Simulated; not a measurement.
# GaN (F-43m): Zn_Ga, q = +1

How does the lattice of GaN (F-43m) respond to Zn_Ga at charge +1, and which states lie at the filling edge? The model is a cell of 54 host atoms with 1 Ga taken out and 1 Zn put in.

Calculated with an electronic-structure code; plane-wave PAW DFT, r2SCAN and HSE06; relaxation and single points of a defect supercell at fixed charge in a uniform background.

Most raw output is cut from this account.

In doubt: the hybrid run may have settled on a false gap or state (step 4), so the values of those runs are not to be relied on.

### 1. Set-up

The cell holds 54 atoms: 26 Ga, 27 N and 1 Zn. Its edges and angles: a = 9.542 Å, b = 9.542 Å, c = 9.542 Å, α = 60.0°, β = 60.0°, γ = 60.0°. It derives from GaN (space group F-43m). Nearest the centre at fractional (0.333, 0.667, 0.667): Zn35 at 0.00 Å, N36 at 1.95 Å, N34 at 1.95 Å, N30 at 1.95 Å, N18 at 1.95 Å, Ga5 at 3.18 Å, Ga13 at 3.18 Å, Ga17 at 3.18 Å. The cell carries charge +1.

Structure file:

```xyz
54
Lattice="0.0000 6.7473 6.7473 6.7473 0.0000 6.7473 6.7473 6.7473 0.0000" Properties=species:S:1:pos:R:3 pbc="T T T"
Ga    0.0000    0.0000    0.0000
N     1.1245    1.1245    1.1245
Ga    2.2491    2.2491    0.0000
N     3.3736    3.3736    1.1245
Ga    4.4982    4.4982    0.0000
N     5.6227    5.6227    1.1245
Ga    2.2491    0.0000    2.2491
N     3.3736    1.1245    3.3736
Ga    4.4981    2.2491    2.2491
N     5.6228    3.3736    3.3736
Ga    6.7473    4.4982    2.2491
N     7.8719    5.6227    3.3736
Ga    4.4982    0.0000    4.4982
N     5.6227    1.1245    5.6227
Ga    6.7473    2.2491    4.4982
N     7.8719    3.3736    5.6227
Ga    8.9964    4.4982    4.4982
N    10.1209    5.6227    5.6227
Ga    0.0000    2.2491    2.2491
N     1.1245    3.3736    3.3736
Ga    2.2491    4.4981    2.2491
N     3.3736    5.6228    3.3736
Ga    4.4982    6.7473    2.2491
N     5.6227    7.8719    3.3736
Ga    2.2491    2.2491    4.4981
N     3.3736    3.3736    5.6228
Ga    4.4981    4.4981    4.4981
N     5.6228    5.6228    5.6228
Ga    6.7473    6.7473    4.4981
N     7.8719    7.8719    5.6228
Ga    4.4982    2.2491    6.7473
N     5.6227    3.3736    7.8719
Ga    6.7473    4.4981    6.7473
N     7.8719    5.6228    7.8719
Zn    8.9964    6.7473    6.7473
N    10.1209    7.8719    7.8719
Ga    0.0000    4.4982    4.4982
N     1.1245    5.6227    5.6227
Ga    2.2491    6.7473    4.4982
N     3.3736    7.8719    5.6227
Ga    4.4982    8.9964    4.4982
N     5.6227   10.1209    5.6227
Ga    2.2491    4.4982    6.7473
N     3.3736    5.6227    7.8719
Ga    4.4981    6.7473    6.7473
N     5.6228    7.8719    7.8719
Ga    6.7473    8.9964    6.7473
N     7.8719   10.1209    7.8719
Ga    4.4982    4.4982    8.9964
N     5.6227    5.6227   10.1209
Ga    6.7473    6.7473    8.9964
N     7.8719    7.8719   10.1209
Ga    8.9964    8.9964    8.9964
N    10.1209   10.1209   10.1209
```

Known beforehand: the electronic dielectric constant, 6.00, and the static one, 10.56, computed on the host (DFPT, PBEsol).

The cell's shortest repeat is 9.5 Å.

### 2. Relaxing the atoms, r2SCAN

Each atom starts 0.05 Å or so off its site in a random direction: a symmetric start keeps its symmetry, and would miss off-centre moves and Jahn–Teller distortions. Forces are taken on a 2×2×2 shifted mesh. The cell holds 1 electron fewer than the neutral one, with a uniform background that keeps it neutral on the whole.

qp1.relax/input.yaml reads:

```yaml
crystal:
  lattice:
    - [0.0, 2.24909695, 2.24909695]
    - [2.24909695, 0.0, 2.24909695]
    - [2.24909695, 2.24909695, 0.0]
  atoms:
    - { symbol: Ga, position: [0.0, 0.0, 0.0] }
    - { symbol: "N", position: [0.25, 0.25, 0.25] }
  supercell: [3, 3, 3]
  defects: [{ substitution: { at: 34, symbol: Zn } }]
total_charge: 1
basis:
  ecutwfc: 500
  xc_grid: 2
hamiltonian:
  xc: r2scan
  pseudopotentials: { kind: paw, paw: { folder: soft_1 } }
kpoints:
  mp_grid: { grid: [2, 2, 2], shift: [0.5, 0.5, 0.5] }
scf:
  occupations: { method: fixed }
  max_iter: 100
output:
  forces: true
  charged_corrections:
    epsilon: 6.0
    static_epsilon: 10.56
    defect_position: [0.333333, 0.666667, 0.666667]
relax:
  f_tol: 0.02
  max_steps: 60
  random_displacement: { amplitude: 0.05, seed: 4350 }
checkpoint:
  write: "../qp1.relax.run"
  compress: false
  write_wavefunctions: true
  write_every: 100000
```

Run with:

```
> dft run input.yaml --threads 32 --pin off --max-ram 84787MiB --backend cuda --events-out ev --progress --plain --runs-dir out --max-vram 78GiB
```

The job ended after 9 s (1 × NVIDIA GB200 with 32 threads of Arm Neoverse V2, shared host; peak memory 2.3 GiB).

Step by step:

```
step  energy less that of the first step (eV)  largest force component (eV/Å)
   1                                   0.0000                          1.4521
   2                                  -0.9125                          0.9918
   3                                  -1.2865                          0.1360
   4                                  -1.2902                          0.0557
   5                                  -1.2906                          0.0102
```

The atoms that moved most (Å, from the sites as typed, ahead of the random displacement, the mean shift of all atoms taken out):

```
atom      dx      dy      dz  length
 N18   0.026  -0.037  -0.039   0.059
 N30  -0.038   0.025  -0.038   0.059
 N34  -0.037  -0.037   0.025   0.058
 N36   0.023   0.023   0.023   0.040
Zn35   0.010   0.010   0.011   0.018
 Ga5  -0.004   0.006   0.008   0.011
Ga47   0.006  -0.003   0.008   0.010
Ga25   0.007  -0.003   0.006   0.010
```

The largest force component ends at 0.0102 eV/Å, within the tolerance of 0.02 eV/Å. The energy fell by 1.29 eV, counted from the randomly displaced start.

Neighbours of Zn35 at the end:

```
atom  distance (Å)
 N36         1.970
 N34         2.009
 N30         2.013
 N18         2.013
Ga53         3.164
Ga23         3.164
Ga31         3.165
Ga51         3.173
 Ga5         3.174
Ga21         3.174
Ga47         3.175
Ga25         3.175
Ga13         3.177
Ga33         3.192
Ga17         3.193
Ga29         3.193
```

### 3. Levels and charges at this geometry

This run also reports how far each state near the gap is spread.

qp1.semi/input.yaml reads:

```yaml
crystal:
  checkpoint: "../qp1.relax.run"
  host: checkpoint
total_charge: 1
basis:
  ecutwfc: 500
  xc_grid: 2
hamiltonian:
  xc: r2scan
  pseudopotentials: { kind: paw, paw: { folder: soft_1 } }
kpoints:
  mp_grid: { grid: [2, 2, 2], shift: [0.5, 0.5, 0.5] }
scf:
  occupations: { method: fixed }
  max_iter: 100
output:
  forces: true
  charged_corrections:
    epsilon: 6.0
    static_epsilon: 10.56
    defect_position: [0.333333, 0.666667, 0.666667]
  eigenvalues: true
  eigenstates: { localisation: true }
checkpoint:
  read: "../qp1.relax.run"
  write: "../qp1.semi.run"
  compress: false
  write_wavefunctions: false
  write_every: 100000
```

Run time: 2.4 s. Hardware: 1 × NVIDIA GB200 with 32 threads; peak memory 1.7 GiB.

From eigenstates.tsv, first k-point; energies on the run's zero. The participation number counts the atoms that a state is spread over, of 54; bands count from 0.

```
spin  band  energy (eV)  occupation  participation  largest share on  share
both   236        8.695        2.00           29.8               N36   0.07
both   237        8.695        2.00           29.7               N36   0.07
both   238        8.851        2.00            8.8               N36   0.28
both   239        8.929        2.00           27.7               N34   0.08
both   240        8.930        2.00           27.7               N30   0.09
both   241        9.378        2.00           26.3               N34   0.08
both   242        9.378        0.00           26.3               N30   0.08
both   243       12.238        0.00           53.3               N10   0.02
both   244       14.010        0.00           53.2                N4   0.02
both   245       14.100        0.00           50.3              Ga15   0.03
both   246       14.100        0.00           50.5              Ga27   0.03
```

### 4. Single point, HSE06

Exact exchange opens the gap and lessens the self-interaction that spreads bound carriers; this run is a single point, since a relaxation would cost many times more. This run also reports how far each state near the gap is spread.

qp1.hybm/input.yaml, as its differences from qp1.semi/input.yaml of step 3:

```diff
@@ -5,6 +5,6 @@
 basis:
-  ecutwfc: 500
+  ecutwfc: 420
   xc_grid: 2
 hamiltonian:
-  xc: r2scan
+  xc: hse06
   pseudopotentials: { kind: paw, paw: { folder: soft_1 } }
@@ -24,4 +24,3 @@
 checkpoint:
-  read: "../qp1.relax.run"
-  write: "../qp1.semi.run"
+  write: "../qp1.hybm.run"
   compress: false
```

Elapsed: 62 s, on 1 × NVIDIA GB200 with 32 threads; peak memory 3.4 GiB.

Under HSE06 at a 2×2×2 shifted mesh the largest force component on this structure is 0.16 eV/Å, so it isn't at rest in these settings.

From the caveats of place-levels on the HSE06 run of this state at a 2×2×2 shifted mesh, each cut to its opening words:

- charge +1: how wide its charge is, is not read beside other atoms or cores, and a band state would take no correction
- charge +1: its alignment with the host at atomic sites is doubtful: the mean over the far sites moves by -0.1051 eV from their farther parts to their nearer, more than [...]
- charge +1: filled levels lie above empty ones at the fixed electron count
- charge +1: flagged: frontier gap under zero transfer term shift

### 5. Summary of results

```json
{
 "charge": "+1",
 "total moment": "none, the run has no spin polarisation",
 "energy over the lowest state of this charge, uncorrected": "0.20 eV",
 "energy gained in the first finished relaxation of this state as set up": "1.29 eV, from the randomly displaced start",
 "largest displacement from the ideal sites (r2SCAN)": "0.06 Å",
 "neighbours of Zn35 (r2SCAN)": "N 1.97, N 2.01, N 2.01, N 2.01, Ga 3.16, Ga 3.16, Ga 3.16, Ga 3.17, Ga 3.17, Ga 3.17, Ga 3.17, Ga 3.18, Ga 3.18, Ga 3.19 Å",
 "move of Zn35 off its site": "0.02 Å",
 "states at the filling edge (r2SCAN, 2×2×2 shifted mesh)": "highest filled above lowest empty",
 "states at the filling edge (HSE06, 2×2×2 shifted mesh)": "highest filled above lowest empty"
}
```

What this shows: At charge +1 the cell relaxes by 1.29 eV from its start (a figure that depends in part on that start) in its first finished relaxation; after the last one (r2SCAN) atoms stand up to 0.06 Å from the ideal sites. place-levels (HSE06) holds charge +1 at 2 μB (lowest) and 0 μB (0.16 eV over the lowest), and puts (+1/0) at -0.04 eV above the valence top, with a gap of 3.00 eV. Another run of this charge, with another spin or start, lies 0.20 eV lower under HSE06 at a 2×2×2 shifted mesh, so this is not the ground state. The energy fell by 1.291 eV from the randomly displaced start; against the sites as typed, N18 ends farthest off, by 0.06 Å, once the mean shift is taken out. Under r2SCAN at a 2×2×2 shifted mesh, the highest filled level lies above the lowest empty one, over k-points or spin channels, which fixed occupations don't describe. Under HSE06 at a 2×2×2 shifted mesh, the highest filled level lies above the lowest empty one, over k-points or spin channels, which fixed occupations don't describe. Keep in mind (r2SCAN results): r2SCAN makes the gap too small and tends to spread out bound carriers.

[Logs are printed without paths, hosts, clocks, repeated set-up lines and the standing remarks that a program may print on its own settings, such as how far it seeks lower states.]

[Hosts, paths, dates, database ids (printed as entryN), source tags and the programs' standing remarks are cut or masked in the printed files.]

[A defect's name tells the site on which it was built; relaxed atoms can leave that site.]

[For some hosts the program warned that the k-mesh of the response run may be too coarse for force constants and the static dielectric constant; such warnings are not shown here.]
